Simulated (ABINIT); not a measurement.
**TlBr (Pm-3m): G0W0 with ABINIT, start to end**

Wanted: ground state, empty states, screening and self-energy for TlBr (Pm-3m).

Calculated with ABINIT 10.8.3; PBE and many-body steps on it, plane waves.

Report form: the programs' logs are mostly left out.

## Step 1: Starting point

The structure is cubic, space group Pm-3m (No. 221). Conventional cell: a = 3.980 Å, b = 3.980 Å, c = 3.980 Å, α = 90.00°, β = 90.00°, γ = 90.00°. Nearest to Tl lie 8 Br at 3.45 Å. Nearest to Br lie 8 Tl at 3.45 Å. Farther neighbours and most contacts between anions are not listed.

The cell and positions come from the Crystallography Open Database and are kept as given unless a step says otherwise.

## Step 2: Ground state

This step: ABINIT 10.8.3; DFT, PBE with spin-orbit coupling, plane waves, norm-conserving pseudopotentials.

The ground-state density comes first.

run.abi

```
acell 3*1.0 Angstrom
rprim 
  3.980000000000 0.000000000000 0.000000000000
  0.000000000000 3.980000000000 0.000000000000
  0.000000000000 0.000000000000 3.980000000000
ntypat 2
znucl 81 35
natom 2
typat 1 2
xred 
  0.000000000000 0.000000000000 0.000000000000
  0.500000000000 0.500000000000 0.500000000000
pp_dirpath "pseudos"
pseudos "Tl.upf, Br.upf"
ecut 34
nspinor 2
ngkpt 4 4 4
nshiftk 1
shiftk 0 0 0
kptopt 1
chksymbreak 0
nband 48
occopt 1
tolvrs 1e-10
nstep 60
prtwf 0
optforces 0
optstress 0
indata_prefix "in"
outdata_prefix "out"
tmpdata_prefix "tmp"
```

Launch:

```sh
OMP_NUM_THREADS=1 mpirun -n 8 abinit run.abi > log
```

The job ended after 65 s (8 MPI ranks of Arm Neoverse N1, shared host; peak memory 0.63 GiB; 8.6 min of CPU time).

This step gave:

```
total energy               : -8906.2352 eV
gap                        : 1.240 eV
k of the valence top       : 0.5, 0, 0
k of the conduction bottom : 0.5, 0.5, 0.5
least direct gap           : 1.642 eV
```

The gap is indirect, with the least direct gap 0.40 eV higher.

## Step 3: Bands along the symmetry lines

Levels along a band path, at the cheap level, show where the edges lie and whether the meshes to come will hold them.

run.abi

```
acell 3*1.0 Angstrom
rprim 
  3.980000000000 0.000000000000 0.000000000000
  0.000000000000 3.980000000000 0.000000000000
  0.000000000000 0.000000000000 3.980000000000
ntypat 2
znucl 81 35
natom 2
typat 1 2
xred 
  0.000000000000 0.000000000000 0.000000000000
  0.500000000000 0.500000000000 0.500000000000
pp_dirpath "pseudos"
pseudos "Tl.upf, Br.upf"
ecut 34
nspinor 2
iscf -2
irdden 1
kptopt 0
nkpt 26
kpt 
  0.00000000 0.00000000 0.00000000
  0.00000000 0.12500000 0.00000000
  0.00000000 0.25000000 0.00000000
  0.00000000 0.37500000 0.00000000
  0.00000000 0.50000000 0.00000000
  0.12500000 0.50000000 0.00000000
  0.25000000 0.50000000 0.00000000
  0.37500000 0.50000000 0.00000000
  0.50000000 0.50000000 0.00000000
  0.37500000 0.37500000 0.00000000
  0.25000000 0.25000000 0.00000000
  0.12500000 0.12500000 0.00000000
  0.00000000 0.00000000 0.00000000
  0.12500000 0.12500000 0.12500000
  0.25000000 0.25000000 0.25000000
  0.37500000 0.37500000 0.37500000
  0.50000000 0.50000000 0.50000000
  0.37500000 0.50000000 0.37500000
  0.25000000 0.50000000 0.25000000
  0.12500000 0.50000000 0.12500000
  0.00000000 0.50000000 0.00000000
  0.50000000 0.50000000 0.50000000
  0.50000000 0.50000000 0.37500000
  0.50000000 0.50000000 0.25000000
  0.50000000 0.50000000 0.12500000
  0.50000000 0.50000000 0.00000000
istwfk *1
nband 54
nbdbuf 6
tolwfr 1e-08
nstep 40
prtwf 0
prtvol 0
indata_prefix "in"
outdata_prefix "out"
tmpdata_prefix "tmp"
```

It took 67 s on 8 MPI ranks; peak memory 0.69 GiB; 8.9 min of CPU time.

Numbers from this step:

```yaml
gap: 1.240 eV
k_of_the_valence_top: 0, 0.5, 0
k_of_the_conduction_bottom: 0.5, 0.5, 0.5
least_direct_gap: 1.642 eV
```

The gap is 1.240 eV, as in the run before at this level.

Electronic bands along the path, in eV, zero at the top of the highest filled band:

| point | band 35 | band 36 | band 37 | band 38 | band 39 | band 40 | band 41 | band 42 |
| --- | --- | --- | --- | --- | --- | --- | --- | --- |
| Γ | -1.18 | -1.18 | -1.18 | -1.18 | 5.63 | 5.63 | 6.99 | 6.99 |
| halfway | -0.95 | -0.95 | -0.86 | -0.86 | 3.73 | 3.73 | 5.90 | 5.90 |
| X | -0.68 | -0.68 | 0.00 | 0.00 | 1.64 | 1.64 | 5.14 | 5.14 |
| halfway | -1.21 | -1.21 | -0.77 | -0.77 | 3.13 | 3.13 | 4.92 | 4.92 |
| M | -2.97 | -2.97 | -0.77 | -0.77 | 4.19 | 4.19 | 5.10 | 5.10 |
| halfway | -0.99 | -0.99 | -0.38 | -0.38 | 3.30 | 3.30 | 5.24 | 5.24 |
| Γ | -1.18 | -1.18 | -1.18 | -1.18 | 5.63 | 5.63 | 6.99 | 6.99 |
| halfway | -1.75 | -1.75 | -0.61 | -0.61 | 3.58 | 3.58 | 4.79 | 4.79 |
| R | -1.85 | -1.85 | -1.85 | -1.85 | 1.24 | 1.24 | 2.43 | 2.43 |
| halfway | -1.55 | -1.55 | -1.34 | -1.34 | 2.91 | 2.91 | 3.85 | 3.85 |
| X | -0.68 | -0.68 | 0.00 | 0.00 | 1.64 | 1.64 | 5.14 | 5.14 |
| jump to R | -1.85 | -1.85 | -1.85 | -1.85 | 1.24 | 1.24 | 2.43 | 2.43 |
| halfway | -2.50 | -2.50 | -1.41 | -1.41 | 2.70 | 2.70 | 3.66 | 3.66 |
| M | -2.97 | -2.97 | -0.77 | -0.77 | 4.19 | 4.19 | 5.10 | 5.10 |

## Step 4: Empty states on the mesh, 4×4×4 mesh, 310 bands

The sums over transitions need many empty states on a uniform mesh; this step solves for them.

run.abi

```
acell 3*1.0 Angstrom
rprim 
  3.980000000000 0.000000000000 0.000000000000
  0.000000000000 3.980000000000 0.000000000000
  0.000000000000 0.000000000000 3.980000000000
ntypat 2
znucl 81 35
natom 2
typat 1 2
xred 
  0.000000000000 0.000000000000 0.000000000000
  0.500000000000 0.500000000000 0.500000000000
pp_dirpath "pseudos"
pseudos "Tl.upf, Br.upf"
ecut 34
nspinor 2
ngkpt 4 4 4
nshiftk 1
shiftk 0 0 0
kptopt 1
chksymbreak 0
iscf -2
irdden 1
istwfk *1
nband 310
nbdbuf 28
tolwfr 1e-09
nstep 60
prtvol 0
indata_prefix "in"
outdata_prefix "out"
tmpdata_prefix "tmp"
```

Elapsed: 8.2 min, on 8 MPI ranks; peak memory 0.98 GiB.

Numbers from this step:

| Quantity | Value |
| --- | --- |
| gap | 1.240 eV |
| k of the valence top | 0.5, 0, 0 |
| k of the conduction bottom | 0.5, 0.5, 0.5 |
| least direct gap | 1.642 eV |
| k points computed | 10 |
| lowest point of the top converged band, above the valence top | 79.6918 eV |

On this mesh the gap is 1.240 eV.

## Step 5: Screening, 4×4×4 mesh, 282 bands, screening to 149.7 eV

The RPA dielectric matrix is built and inverted for each q.

This step: RPA screening on PBE with spin-orbit coupling, plane waves, norm-conserving pseudopotentials.

run.abi, as its differences from that of step 4:

```diff
@@ -21,10 +21,11 @@
 chksymbreak 0
-iscf -2
-irdden 1
 istwfk *1
-nband 310
-nbdbuf 28
-tolwfr 1e-09
-nstep 60
-prtvol 0
+occopt 1
+irdwfk 1
+optdriver 3
+nband 282
+ecuteps 5.5
+inclvkb 0
+awtr 1
+symchi 1
 indata_prefix "in"
```

It took 11 min on 8 MPI ranks; peak memory 4.7 GiB; 84 min of CPU time.

This step gave:

- ε∞ with local fields, on this mesh, along the program's q direction: 6.985
- the same without local fields: 8.042
- plasma frequency: 28.83 eV
- plane waves in the screening matrix: 251

Local fields lower ε∞ by 13 %. On a Γ-centred mesh this coarse the value itself is usually too large, while a short band sum pulls it down.

## Step 6: Self-energy, 4×4×4 mesh, 282 bands, screening to 149.7 eV

The self-energy is evaluated for the states that the input lists, and the levels follow from it, in one-shot runs by the linearised quasiparticle equation.

This step: G0W0 on PBE with spin-orbit coupling, plane waves, norm-conserving pseudopotentials.

run.abi, as its differences from that of step 5:

```diff
@@ -24,8 +24,19 @@
 irdwfk 1
-optdriver 3
+optdriver 4
 nband 282
+gwcalctyp 0
+ecutsigx 34
+symsigma 0
+nkptgw 3
+kptgw 
+  0.5000000000 0.0000000000 0.0000000000
+  0.5000000000 0.5000000000 0.5000000000
+  0.0000000000 0.0000000000 0.0000000000
+bdgw 
+  35 42
+  35 44
+  35 44
 ecuteps 5.5
-inclvkb 0
-awtr 1
-symchi 1
+irdscr 1
+ppmodel 1
 indata_prefix "in"
```

The job ended after 13 min (8 MPI ranks; peak memory 3.2 GiB; 1.7 h of CPU time).

Numbers from this step:

* G0W0 gap on the points computed: 2.987 eV
* starting gap on the mesh: 1.240 eV
* k of the valence top: 0.5, 0, 0
* k of the conduction bottom: 0.5, 0.5, 0.5
* Z at the valence top: 0.805
* Z at the conduction bottom: 0.83
* least direct G0W0 gap on the computed points: 3.21 eV

The gap on the mesh goes from 1.24 eV to 2.99 eV, a correction of +1.75 eV.

Limits: finite bands, cutoff and mesh; screening head approximate; coarse k mesh. v1 is the top filled band, c1 the lowest empty one. The levels before and after the correction (eV, zero at the valence-band top of each column):

|  | conduction bottom | valence top |
| --- | --- | --- |
| Kohn-Sham | 1.24 | 0.00 |
| G0W0 | 2.99 | 0.00 |

|  | level | energy (eV) |
| --- | --- | --- |
| Kohn-Sham | (0.5 0 0) v3 | -0.681 |
| Kohn-Sham | (0.5 0 0) v2-v1 | 0.000 |
| Kohn-Sham | (0.5 0 0) c1-c2 | 1.642 |
| Kohn-Sham | (0.5 0 0) c3 | 5.135 |
| Kohn-Sham | (0.5 0.5 0.5) v3 | -1.848 |
| Kohn-Sham | (0.5 0.5 0.5) v2-v1 | -1.848 |
| Kohn-Sham | (0.5 0.5 0.5) c1-c2 | 1.240 |
| Kohn-Sham | (0.5 0.5 0.5) c3 | 2.431 |
| G0W0 | (0.5 0 0) v3 | -0.995 |
| G0W0 | (0.5 0 0) v2-v1 | 0.000 |
| G0W0 | (0.5 0 0) c1-c2 | 3.210 |
| G0W0 | (0.5 0 0) c3 | 7.121 |
| G0W0 | (0.5 0.5 0.5) v3 | -2.131 |
| G0W0 | (0.5 0.5 0.5) v2-v1 | -2.124 |
| G0W0 | (0.5 0.5 0.5) c1-c2 | 2.987 |
| G0W0 | (0.5 0.5 0.5) c3 | 3.979 |

## Step 7: Where the time went

Times are wall times on 8 MPI ranks of Arm Neoverse N1, shared host, good to a factor of about two.

| step | time | share | memory (GiB) |
| --- | --- | --- | --- |
| ground state | 65 s | 3 % | 0.63 |
| bands along the symmetry lines | 67 s | 3 % | 0.69 |
| empty states on the mesh | 8.2 min | 24 % | 0.98 |
| screening | 11 min | 31 % | 4.7 |
| self-energy | 13 min | 38 % | 3.2 |

## Step 8: Results

| Item | Value |
| --- | --- |
| PBE gap | 1.24 eV, indirect |
| G0W0 gap on the mesh | 2.99 eV |
| GW settings | 4×4×4 mesh, 282 bands, screening to 149.7 eV, Godby-Needs plasmon pole |
| known limits | not at the basis limit; screening head approximate; coarse k mesh |

G0W0 moves the gap on the mesh from 1.24 eV to 2.99 eV (+1.75 eV), with Z of 0.81 and 0.83 at the edges. Local fields lower the RPA ε∞ on this mesh from 8.04 to 6.99; a Γ-centred mesh this coarse tends to raise both, most where the direct gap is narrow, while a short band sum lowers them. Only 3 of the mesh's irreducible points were corrected, so a valley elsewhere could overtake. Bands and cutoff are finite, so the gap is not at the basis limit. The miss can reach some tenths of an eV and take either sign; the mesh is an error of its own. In the G0W0 run levels were corrected at 3 k points alone, so a gap called «on the mesh» is the least over those, and an edge elsewhere would be missed. The 4×4×4 mesh is coarse for this cell, which bears on the long-range parts of exchange and screening. The long-wavelength limit of the screening leaves out the non-local commutator, which shifts ε∞.

[Paths, hosts, dates, memory and timing lines, banners, echoed tables and standing remarks are left out of the program output.]

[Logs are printed without paths, hosts, clocks, repeated set-up lines and the standing remarks that a program may print on its own settings, such as how far it seeks lower states.]

[Runs of the session that timed out or met a known fault of the program may be left out.]

[Hosts, paths, dates, database ids (printed as entryN), source tags and the programs' standing remarks are cut or masked in the printed files.]

[G0W0 gaps are taken among the corrected bands and points alone; a level outside them can change the order at an edge.]

[Where the unnamed code stands beside ABINIT at settings called matched, ABINIT's density can come from a denser mesh and the files from another edition; pairs whose starting gaps differed by over 0.03 eV were left out, so agreement reads better than it is.]
